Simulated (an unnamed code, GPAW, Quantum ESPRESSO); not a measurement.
# Angle-resolved view of monolayer H-WS2, part 5 of 9

How far below the vacuum do the levels of monolayer H-WS2 lie, and where along the normal do they sit?

What experiments report for this system:
- Spin–orbit splitting, valence band splitting at K: 0.42 eV (k-resolved PEEM (microARPES), EDC fits; transferred single layer on hBN flake, annealed in UHV). “Imaging microscopic electronic contrasts at the interface of single-layer WS2 with oxide and boron nitride substrates”, 2019, arxiv:1903.10400.
- Band energy, valence band maximum at K above the local valence band maximum at Gamma: 0.2 eV (k-resolved PEEM (microARPES), EDC fits; transferred single layer; same offset found on SiO2, TiO2 and hBN; one value quoted for all three substrates (hBN, SiO2, TiO2); bands strongly broadened on the oxides). “Imaging microscopic electronic contrasts at the interface of single-layer WS2 with oxide and boron nitride substrates”, 2019, arxiv:1903.10400.
- Band energy, valence band top at K above that at Gamma, twist angle 16 deg: 0.25 eV (nano-ARPES; CVD monolayer flake 3 transferred onto epitaxial graphene; 70 K; Strained flake on graphene; this energy difference is strain sensitive and was used to determine the strain from DFT). “Strain and Spin-Orbit Coupling Engineering in Twisted WS2/Graphene Heterobilayer”, 2021, pmc:8625993.

unnamed code, Quantum ESPRESSO 7.5 and GPAW 26.7.0; DFT, PBEsol, plane-wave PAW, default files, scalar-relativistic (the session's first sound run).

So far, gap on the k-mesh (eV): step 3 (relaxation, PBEsol) 1.71; step 4 (layer-resolved bands, DOS and potential, PBEsol) 1.71; step 5 (with spin–orbit coupling, PBEsol spin-orbit) 1.51; step 6 (Quantum ESPRESSO: self-consistent run) 1.72.

## Step 8: Projected DOS and spectra

Level of this step: DFT, PBEsol, plane waves, ultrasoft GBRV pseudopotentials, scalar-relativistic (Quantum ESPRESSO).

projwfc.x splits the states by atom and shell, which the spectra need, since each shell has its own cross section.

File projwfc.in:

```
&projwfc
  prefix = 'pes'
  outdir = './tmp'
  filpdos = 'pes'
  ngauss = 0
  degauss = 0.00882
  DeltaE = 0.05
  Emin = -28.87
  Emax = 13.13
/
```

Launch:

```console
$ OMP_NUM_THREADS=1 mpirun -n 4 projwfc.x -in projwfc.in > projwfc.out
```

The log of the run:

```text
[banner, memory and clock lines left out]
Program PROJWFC v.7.5 starts

          URL

     ./tmp/pes.save/

     IMPORTANT: XC functional enforced from input :
     Exchange-correlation= PBESOL
                           (   1   4  10   8   0   0   0)
     Any further DFT definition will be discarded
     Please, verify this is what you really want

     negative rho (up, down):  6.792E-02 0.000E+00

     Gaussian broadening (read from input): ngauss,degauss=   0    0.008820

     Calling projwave ....
     one sub-group per band group will be used

     linear algebra parallelized on   4 procs

  Problem Sizes
  natomwfc =           21
  nx       =           11
  nbnd     =           21
  nkstot   =           19
  npwx     =         1206
  nkb      =           62

     Atomic states used for projection
     (read from pseudopotential files):

     state #   1: atom   1 (S  ), wfc  1 (l=0 m= 1)
     state #   2: atom   1 (S  ), wfc  2 (l=1 m= 1)
     state #   3: atom   1 (S  ), wfc  2 (l=1 m= 2)
     state #   4: atom   1 (S  ), wfc  2 (l=1 m= 3)
     state #   5: atom   2 (W  ), wfc  1 (l=0 m= 1)
     state #   6: atom   2 (W  ), wfc  2 (l=1 m= 1)
     state #   7: atom   2 (W  ), wfc  2 (l=1 m= 2)
     state #   8: atom   2 (W  ), wfc  2 (l=1 m= 3)
     state #   9: atom   2 (W  ), wfc  3 (l=2 m= 1)
     state #  10: atom   2 (W  ), wfc  3 (l=2 m= 2)
     state #  11: atom   2 (W  ), wfc  3 (l=2 m= 3)
     state #  12: atom   2 (W  ), wfc  3 (l=2 m= 4)
     state #  13: atom   2 (W  ), wfc  3 (l=2 m= 5)
     state #  14: atom   2 (W  ), wfc  4 (l=0 m= 1)
     state #  15: atom   2 (W  ), wfc  5 (l=1 m= 1)
     state #  16: atom   2 (W  ), wfc  5 (l=1 m= 2)
     state #  17: atom   2 (W  ), wfc  5 (l=1 m= 3)
     state #  18: atom   3 (S  ), wfc  1 (l=0 m= 1)
     state #  19: atom   3 (S  ), wfc  2 (l=1 m= 1)
     state #  20: atom   3 (S  ), wfc  2 (l=1 m= 2)
     state #  21: atom   3 (S  ), wfc  2 (l=1 m= 3)

 k =   0.0000000000  0.0000000000  0.0000000000
==== e(   1) =   -74.12790 eV ====
     psi = 0.973*[#   5]+0.008*[#   2]+0.008*[#  19]+0.006*[#  14]+0.002*[#   9]
          +0.002*[#   1]+0.002*[#  18]
    |psi|^2 = 1.000
==== e(   2) =   -38.37478 eV ====
     psi = 0.977*[#   6]+0.008*[#  15]+0.004*[#   1]+0.004*[#   2]+0.004*[#  18]
          +0.004*[#  19]
    |psi|^2 = 1.000
==== e(   3) =   -38.21953 eV ====
     psi = 0.485*[#   7]+0.485*[#   8]+0.014*[#  16]+0.014*[#  17]
    |psi|^2 = 1.000
==== e(   4) =   -38.21953 eV ====
     psi = 0.485*[#   7]+0.485*[#   8]+0.014*[#  16]+0.014*[#  17]
    |psi|^2 = 1.000
==== e(   5) =   -14.96056 eV ====
     psi = 0.405*[#  14]+0.279*[#   1]+0.279*[#  18]+0.013*[#   5]+0.012*[#   2]
          +0.012*[#  19]
    |psi|^2 = 0.999
==== e(   6) =   -13.23269 eV ====
     psi = 0.408*[#  15]+0.287*[#   1]+0.287*[#  18]+0.016*[#   6]
    |psi|^2 = 0.998
==== e(   7) =    -6.53538 eV ====
     psi = 0.316*[#   9]+0.252*[#   2]+0.252*[#  19]+0.055*[#   1]+0.055*[#  18]
          +0.042*[#  14]+0.013*[#   5]
    |psi|^2 = 0.985
==== e(   8) =    -3.10692 eV ====
     psi = 0.320*[#  12]+0.320*[#  13]+0.086*[#   3]+0.086*[#   4]+0.086*[#  20]
          +0.086*[#  21]+0.002*[#  16]+0.002*[#  17]
    |psi|^2 = 0.990
==== e(   9) =    -3.10692 eV ====
     psi = 0.320*[#  12]+0.320*[#  13]+0.086*[#   3]+0.086*[#   4]+0.086*[#  20]
          +0.086*[#  21]+0.002*[#  16]+0.002*[#  17]
    |psi|^2 = 0.990
==== e(  10) =    -2.18936 eV ====
     psi = 0.488*[#   2]+0.488*[#  19]+0.012*[#  15]+0.006*[#   6]
    |psi|^2 = 0.994
==== e(  11) =    -1.83631 eV ====
     psi = 0.257*[#  10]+0.257*[#  11]+0.118*[#   3]+0.118*[#   4]+0.118*[#  20]
          +0.118*[#  21]
    |psi|^2 = 0.986
==== e(  12) =    -1.83631 eV ====
     psi = 0.257*[#  10]+0.257*[#  11]+0.118*[#   3]+0.118*[#   4]+0.118*[#  20]
          +0.118*[#  21]
    |psi|^2 = 0.986
==== e(  13) =    -0.12299 eV ====
     psi = 0.615*[#   9]+0.166*[#   2]+0.166*[#  19]+0.010*[#   1]+0.010*[#  18]

    |psi|^2 = 0.966
==== e(  14) =     2.74165 eV ====
     psi = 0.224*[#  10]+0.224*[#  11]+0.127*[#   3]+0.127*[#   4]+0.127*[#  20]
          +0.127*[#  21]
    |psi|^2 = 0.957
==== e(  15) =     2.74165 eV ====
     psi = 0.224*[#  10]+0.224*[#  11]+0.127*[#   3]+0.127*[#   4]+0.127*[#  20]
          +0.127*[#  21]
    |psi|^2 = 0.957
==== e(  16) =     2.96853 eV ====
     psi = 0.169*[#  12]+0.169*[#  13]+0.157*[#   3]+0.157*[#   4]+0.157*[#  20]
          +0.157*[#  21]+0.010*[#  16]+0.010*[#  17]
    |psi|^2 = 0.985
[...]
psi = 0.169*[#  12]+0.169*[#  13]+0.157*[#   3]+0.157*[#   4]+0.157*[#  20]
          +0.157*[#  21]+0.010*[#  16]+0.010*[#  17]
[...]
psi = 0.260*[#  14]+0.074*[#   1]+0.074*[#  18]+0.026*[#   2]+0.026*[#  19]
          +0.019*[#   9]
[...]
psi = 0.208*[#  14]+0.055*[#   1]+0.055*[#  18]+0.022*[#   2]+0.022*[#  19]

[...]
psi = 0.076*[#  15]+0.024*[#   1]+0.024*[#  18]
[...]
psi = 0.014*[#   9]+0.004*[#  14]
[...]
k =   0.0000000000  0.0962250449  0.0000000000
[...]
psi = 0.954*[#   5]+0.013*[#  16]+0.013*[#  17]+0.007*[#   2]+0.007*[#  19]
          +0.002*[#  14]+0.001*[#   9]
[...]
+0.003*[#  19]
[...]
psi = 0.485*[#   7]+0.485*[#   8]+0.013*[#  16]+0.013*[#  17]
[...]
+0.014*[#   5]+0.011*[#   2]+0.011*[#  19]+0.001*[#   3]+0.001*[#   4]
          +0.001*[#  20]+0.001*[#  21]
[...]
+0.005*[#  11]
[...]
+0.042*[#  14]+0.012*[#   5]+0.002*[#  12]+0.002*[#  13]
[...]
+0.088*[#  21]+0.019*[#  14]+0.007*[#   1]+0.007*[#  18]+0.002*[#  16]
          +0.002*[#  17]
[...]
+0.091*[#  21]+0.005*[#  16]+0.005*[#  17]
[...]
+0.048*[#   4]+0.048*[#  20]+0.048*[#  21]+0.019*[#  15]+0.002*[#   6]

[...]
+0.119*[#  21]
[...]
+0.084*[#   4]+0.084*[#  20]+0.084*[#  21]+0.005*[#   6]
[...]
+0.010*[#   1]+0.010*[#  18]+0.008*[#  16]+0.008*[#  17]+0.004*[#   3]
          +0.004*[#   4]+0.004*[#  20]+0.004*[#  21]+0.002*[#  14]
[...]
+0.103*[#  21]+0.020*[#   1]+0.020*[#  18]+0.010*[#  15]+0.005*[#   2]
          +0.005*[#  19]+0.002*[#  12]+0.002*[#  13]
[...]
+0.137*[#  21]+0.014*[#   2]+0.014*[#  19]+0.014*[#   9]+0.009*[#  14]
          +0.007*[#   1]+0.007*[#  18]+0.002*[#  10]+0.002*[#  11]+0.002*[#  16]
          +0.002*[#  17]
[...]
+0.022*[#  15]
[...]
+0.003*[#   2]+0.003*[#  19]
[...]
+0.009*[#  20]+0.009*[#  21]+0.001*[#  12]+0.001*[#  13]
[...]
+0.005*[#   4]+0.005*[#  20]+0.005*[#  21]
[...]
k =   0.0000000000  0.2886751346  0.0000000000
[...]
+0.001*[#   1]+0.001*[#   9]+0.001*[#  18]
[...]
+0.002*[#  20]+0.002*[#  21]+0.002*[#   2]+0.002*[#  19]
[...]
+0.001*[#   4]+0.001*[#  20]+0.001*[#  21]
[...]
+0.004*[#   8]+0.002*[#   9]
[...]
+0.003*[#   7]+0.003*[#   8]
[...]
+0.132*[#  21]+0.024*[#  16]+0.024*[#  17]
[...]
+0.006*[#  11]+0.005*[#  15]
[...]
+0.014*[#  17]+0.013*[#  14]+0.013*[#   1]+0.013*[#  18]
[...]
+0.006*[#   1]+0.006*[#  18]+0.002*[#  16]+0.002*[#  17]
[...]
+0.103*[#  21]+0.007*[#  16]+0.007*[#  17]
[...]
k =   0.0000000000  0.3849001795  0.0000000000
[...]
+0.003*[#  16]+0.003*[#  17]+0.002*[#   1]+0.002*[#  18]
[...]
+0.002*[#   1]+0.002*[#  18]+0.001*[#   2]+0.001*[#  19]
[...]
+0.004*[#  21]+0.002*[#   9]
[...]
+0.001*[#   2]+0.001*[#  19]
[...]
+0.003*[#   1]+0.003*[#  18]+0.003*[#  16]+0.003*[#  17]
[...]
k =   0.0000000000  0.4811252244  0.0000000000
[...]
+0.004*[#  16]+0.004*[#  17]+0.003*[#   1]+0.003*[#  18]
[...]
+0.003*[#   2]+0.003*[#  19]+0.003*[#  10]+0.003*[#  11]
[...]
k =   0.0000000000 -0.5773502693  0.0000000000
[...]
+0.005*[#   2]+0.005*[#  19]+0.003*[#   1]+0.003*[#  18]
[...]
+0.001*[#   3]+0.001*[#   4]+0.001*[#  20]+0.001*[#  21]
[...]
k =   0.0833333333  0.1443375673  0.0000000000
[...]
psi = 0.486*[#   7]+0.486*[#   8]+0.012*[#  16]+0.012*[#  17]
[...]
+0.007*[#  17]+0.001*[#   5]+0.001*[#   2]+0.001*[#  19]
[...]
k =   0.0833333333  0.2405626122  0.0000000000
[...]
k =   0.0833333333  0.3367876571  0.0000000000
[...]
k =   0.0833333333  0.4330127019  0.0000000000
[...]
k =   0.0833333333  0.5292377468  0.0000000000
[...]
k =   0.1666666667  0.2886751346  0.0000000000
[...]
k =   0.1666666667  0.3849001795  0.0000000000
[...]
k =   0.1666666667  0.4811252244  0.0000000000
[...]
k =   0.1666666667  0.5773502693  0.0000000000
[...]
+0.104*[#  21]+0.006*[#  15]+0.002*[#   1]+0.002*[#  18]
[...]
k =   0.2500000000  0.4330127019  0.0000000000
[...]
+0.002*[#  17]+0.002*[#   1]+0.002*[#  18]+0.001*[#  14]
[...]
+0.003*[#   2]+0.003*[#  19]+0.002*[#   1]+0.002*[#  18]
[...]
+0.005*[#  16]+0.005*[#  17]+0.003*[#   1]+0.003*[#  18]
[...]
+0.001*[#   3]+0.001*[#   4]+0.001*[#  20]+0.001*[#  21]
[...]
+0.002*[#   1]+0.002*[#  18]+0.002*[#   5]
[...]
k =   0.2500000000  0.5292377468  0.0000000000
[...]
+0.003*[#  21]+0.002*[#  16]+0.002*[#  17]
[...]
+0.002*[#   2]+0.002*[#  19]
[...]
+0.002*[#   1]+0.002*[#  18]+0.002*[#   7]+0.002*[#   8]
[...]
+0.005*[#   1]+0.005*[#  18]
[...]
+0.014*[#  15]+0.002*[#   6]
[...]
+0.006*[#   2]+0.006*[#  19]
[...]
+0.003*[#  16]+0.003*[#  17]
[...]
+0.004*[#   3]+0.004*[#   4]+0.004*[#  20]+0.004*[#  21]
[...]
+0.034*[#  16]+0.034*[#  17]+0.018*[#  12]+0.018*[#  13]+0.016*[#   9]
          +0.010*[#   5]+0.006*[#   2]+0.006*[#  19]
[...]
+0.021*[#   3]+0.021*[#   4]+0.021*[#  20]+0.021*[#  21]+0.010*[#   2]
          +0.010*[#  19]+0.006*[#   9]+0.005*[#   5]+0.004*[#   1]+0.004*[#  18]
          +0.001*[#   7]+0.001*[#   8]
[...]
+0.013*[#   2]+0.013*[#  19]+0.010*[#  12]+0.010*[#  13]+0.004*[#   3]
          +0.004*[#   4]+0.004*[#  20]+0.004*[#  21]+0.002*[#   9]
[...]
k =   0.3333333333  0.5773502693  0.0000000000
[...]
+0.004*[#  18]+0.003*[#  12]+0.003*[#  13]
[...]
+0.003*[#  21]+0.002*[#  12]+0.002*[#  13]
[...]
+0.004*[#  21]
[...]
+0.048*[#  13]+0.008*[#   2]+0.008*[#  19]+0.006*[#   7]+0.006*[#   8]

[...]
+0.002*[#  19]
[...]
+0.134*[#  21]
[...]
+0.143*[#   9]+0.004*[#   5]
[...]
+0.106*[#  17]+0.065*[#  12]+0.065*[#  13]+0.006*[#   7]+0.006*[#   8]

[...]
+0.071*[#  18]+0.011*[#  16]+0.011*[#  17]+0.005*[#   7]+0.005*[#   8]

[...]
+0.008*[#   6]
[...]
+0.046*[#  18]
[...]
psi = 0.365*[#  12]+0.365*[#  13]+0.059*[#   3]+0.059*[#   4]+0.059*[#  20]
          +0.059*[#  21]+0.013*[#  16]+0.013*[#  17]
[...]
==== e(  14) =     1.59307 eV ====
     psi = 0.808*[#   9]+0.098*[#  14]+0.015*[#   3]+0.015*[#   4]+0.015*[#  20]
          +0.015*[#  21]
    |psi|^2 = 0.967
==== e(  15) =     3.25162 eV ====
     psi = 0.224*[#  10]+0.224*[#  11]+0.105*[#   3]+0.105*[#   4]+0.105*[#  20]
          +0.105*[#  21]
    |psi|^2 = 0.868
==== e(  16) =     3.95822 eV ====
     psi = 0.319*[#  12]+0.319*[#  13]+0.146*[#   2]+0.146*[#  19]+0.011*[#   1]
          +0.011*[#  18]+0.007*[#  16]+0.007*[#  17]
    |psi|^2 = 0.969
==== e(  17) =     5.43730 eV ====
     psi = 0.284*[#  10]+0.284*[#  11]+0.153*[#   2]+0.153*[#  19]+0.059*[#   1]
          +0.059*[#  18]
    |psi|^2 = 0.992
==== e(  18) =     6.53022 eV ====
     psi = 0.382*[#  14]+0.052*[#   3]+0.052*[#   4]+0.052*[#  20]+0.052*[#  21]
          +0.031*[#   9]+0.013*[#   5]
    |psi|^2 = 0.633
==== e(  19) =     6.86582 eV ====
     psi = 0.166*[#  16]+0.166*[#  17]+0.039*[#  12]+0.039*[#  13]+0.016*[#   3]
          +0.016*[#   4]+0.016*[#  20]+0.016*[#  21]
    |psi|^2 = 0.475
==== e(  20) =     9.13396 eV ====
     psi = 0.007*[#  15]
    |psi|^2 = 0.007
==== e(  21) =    10.19748 eV ====
     psi = 0.204*[#  16]+0.204*[#  17]+0.023*[#   1]+0.023*[#  18]+0.018*[#  12]
          +0.018*[#  13]+0.013*[#   2]+0.013*[#  19]+0.002*[#   7]+0.002*[#   8]

    |psi|^2 = 0.521

Lowdin Charges:

     Atom #   1: total charge =   5.6414, s =  1.5422,
     Atom #   1: total charge =   5.6414, p =  4.0992, pz=  1.5041, px=  1.2975, py=  1.2975,
     Atom #   1: total charge =   5.6414, d =  0.0000, dz2=  0.0000, dxz=  0.0000, dyz=  0.0000, dx2-y2=  0.0000, dxy=  0.0000,
     Atom #   2: total charge =  14.5742, s =  2.4431,
     Atom #   2: total charge =  14.5742, p =  7.2760, pz=  2.4339, px=  2.4211, py=  2.4211,
     Atom #   2: total charge =  14.5742, d =  4.8551, dz2=  1.0831, dxz=  0.9064, dyz=  0.9064, dx2-y2=  0.9796, dxy=  0.9796,
     Atom #   3: total charge =   5.6414, s =  1.5422,
     Atom #   3: total charge =   5.6414, p =  4.0992, pz=  1.5041, px=  1.2975, py=  1.2975,
     Atom #   3: total charge =   5.6414, d =  0.0000, dz2=  0.0000, dxz=  0.0000, dyz=  0.0000, dx2-y2=  0.0000, dxy=  0.0000,
     Spilling Parameter:   0.0055
```

Numbers from this step:

- gap from the DOS mesh: 1.716 eV
- share of occupied states in no projected shell: 0.0075 of the occupied states in the window

(Continued in part 6 of 9.)

[Logs are printed without paths, hosts, clocks, repeated set-up lines and the standing remarks that a program may print on its own settings, such as how far it seeks lower states.]

[Hosts, paths, dates, database ids (printed as entryN), source tags and the programs' standing remarks are cut or masked in the printed files.]

[Maps of the electrostatic potential energy from the unnamed code leave out the sawtooth potential of an applied field or a dipole correction, so their vacuum need not be flat; work functions include it.]
